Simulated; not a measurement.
Some values are withheld and marked by numbers in brackets.

```json
{"subject": "Angle-resolved view of the (111) face of fcc Pd (9-atom slab)", "lattice_ang": [[2.7528, 0.0, 0.0], [1.3764, 2.384, 0.0], [0.0, 0.0, 30.981]], "atoms": [["Pd", 0.0, 0.0, 0.7879], ["Pd", 0.3333, 0.3333, 0.7159], ["Pd", 0.6667, 0.6667, 0.6443], ["Pd", 0.0, 0.0, 0.5725], ["Pd", 0.3333, 0.3333, 0.5], ["Pd", 0.6667, 0.6667, 0.4275], ["Pd", 0.0, 0.0, 0.3557], ["Pd", 0.3333, 0.3333, 0.2841], ["Pd", 0.6667, 0.6667, 0.2121]], "method": "DFT, PBEsol, plane-wave PAW, default files, scalar-relativistic", "program": "unnamed code", "settings_of_one_run": "cutoff 420 eV, 18×18×1 k-mesh, Fermi-Dirac occupations, smearing width 0.05 eV, photon energies (21.2, 40.8, 1253.6, 1486.7, 5950) eV, gaussian fwhm 0.6 eV, lorentzian fwhm at zero 0.2 eV, sample temperature 77 K, light linear, emission gaussian fwhm 0.2 eV, emission angle 60 deg from the normal, DOS method Gaussian, spectral half width 0.2 eV, supercell matrix ([1, 0, 0], [0, 1, 0], [0, 0, 1]), paw", "cost": "2 runs, 37 s in all on 4 threads of Arm Neoverse V2, shared host (the runs of this entry)", "notes": "The program’s warnings: gradients without spin orbit and xc potential rough in thin density. Spin–orbit coupling is left out, which matters for the heavy atoms here.", "results": {"work_function": "[1]", "pd_4d_centre_of_the_filled_part_above_minus_10_ev_from_the_plotted_curve_layer_1": "-2.17 eV", "pd_4d_centre_of_the_filled_part_above_minus_10_ev_from_the_plotted_curve_layer_3": "-2.70 eV", "pd_4d_centre_of_the_filled_part_above_minus_10_ev_from_the_plotted_curve_middle": "-2.64 eV"}}
```

**Question.** What are the withheld values?

[1] work function (Pd): 5.39 eV. The Fermi level of the (111) face of fcc Pd (9-atom slab) lies 5.39 eV below the vacuum.

[Logs are printed without paths, hosts, clocks, repeated set-up lines and the standing remarks that a program may print on its own settings, such as how far it seeks lower states.]

[Hosts, paths, dates, database ids (printed as entryN), source tags and the programs' standing remarks are cut or masked in the printed files.]

[Maps of the electrostatic potential energy from the program leave out the sawtooth potential of an applied field or a dipole correction, so their vacuum need not be flat; work functions include it.]
